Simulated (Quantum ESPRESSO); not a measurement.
Entries from a set of simulations; values are calculated unless marked as measured.

## Magnetic state of FeBO3 from several starts

It takes space group R-3c (No. 167, trigonal). The conventional cell has a = 4.626 Å, b = 4.626 Å, c = 14.493 Å, α = 90.00°, β = 90.00°, γ = 120.00°. Fe has 6 O at 2.03 Å nearest. Nearest to B lie 3 O at 1.38 Å. Nearest to O lie 1 B at 1.38 Å and 2 Fe at 2.03 Å. Farther neighbours and most contacts between anions are not listed.

```
method                  : PBEsol; plane waves with GBRV 1.5 PBEsol potentials, no spin-orbit coupling, projections on orthogonalised atomic orbitals (and 2 further levels or steps)
program                 : Quantum ESPRESSO 7.5
settings of one run     : GBRV 1.5 PBEsol, cutoff 544.23 eV, 6×6×6 k-mesh, 54 bands, fermi-dirac occupations, smearing width 0.05 eV, collinear spin, SCF threshold 2.00e-8, starting moments 4 -4 0 0 0 0 0 0 0 0 μB
cost                    : 4 runs, 2.4 min in all on 4 MPI ranks of AMD EPYC 9R14 (Zen 4), shared host (the runs of this entry)
notes                   : No Hubbard term acts here. In such compounds local and semilocal functionals without one often delocalise the d electrons, and can shrink or lose moments and miss the size, sign and order of the couplings.
lowest state found      : antiferromagnetic (from antiferro +-)
largest site moment     : 3.70 μB
next state with moments : ferromagnetic, 275 meV a seeded atom higher
```

The largest moment reads 3.70 μB in the sphere and 4.02 μB by Löwdin projection; a site moment hangs on how space is shared out. Only these 2 starts were compared; other wavevectors, canted and longer-period orders were not.

[Logs and program files are shortened in this print: banners, set-up blocks, solver, clock and traceback lines can be left out without a mark of their own.]

[Logs are printed without paths, hosts, clocks, repeated set-up lines and the standing remarks that a program may print on its own settings, such as how far it seeks lower states.]

[Hosts, paths, dates, database ids (printed as entryN), source tags and the programs' standing remarks are cut or masked in the printed files.]

[Where a cell is said to come from a database of computed structures, the database is the Materials Project.]
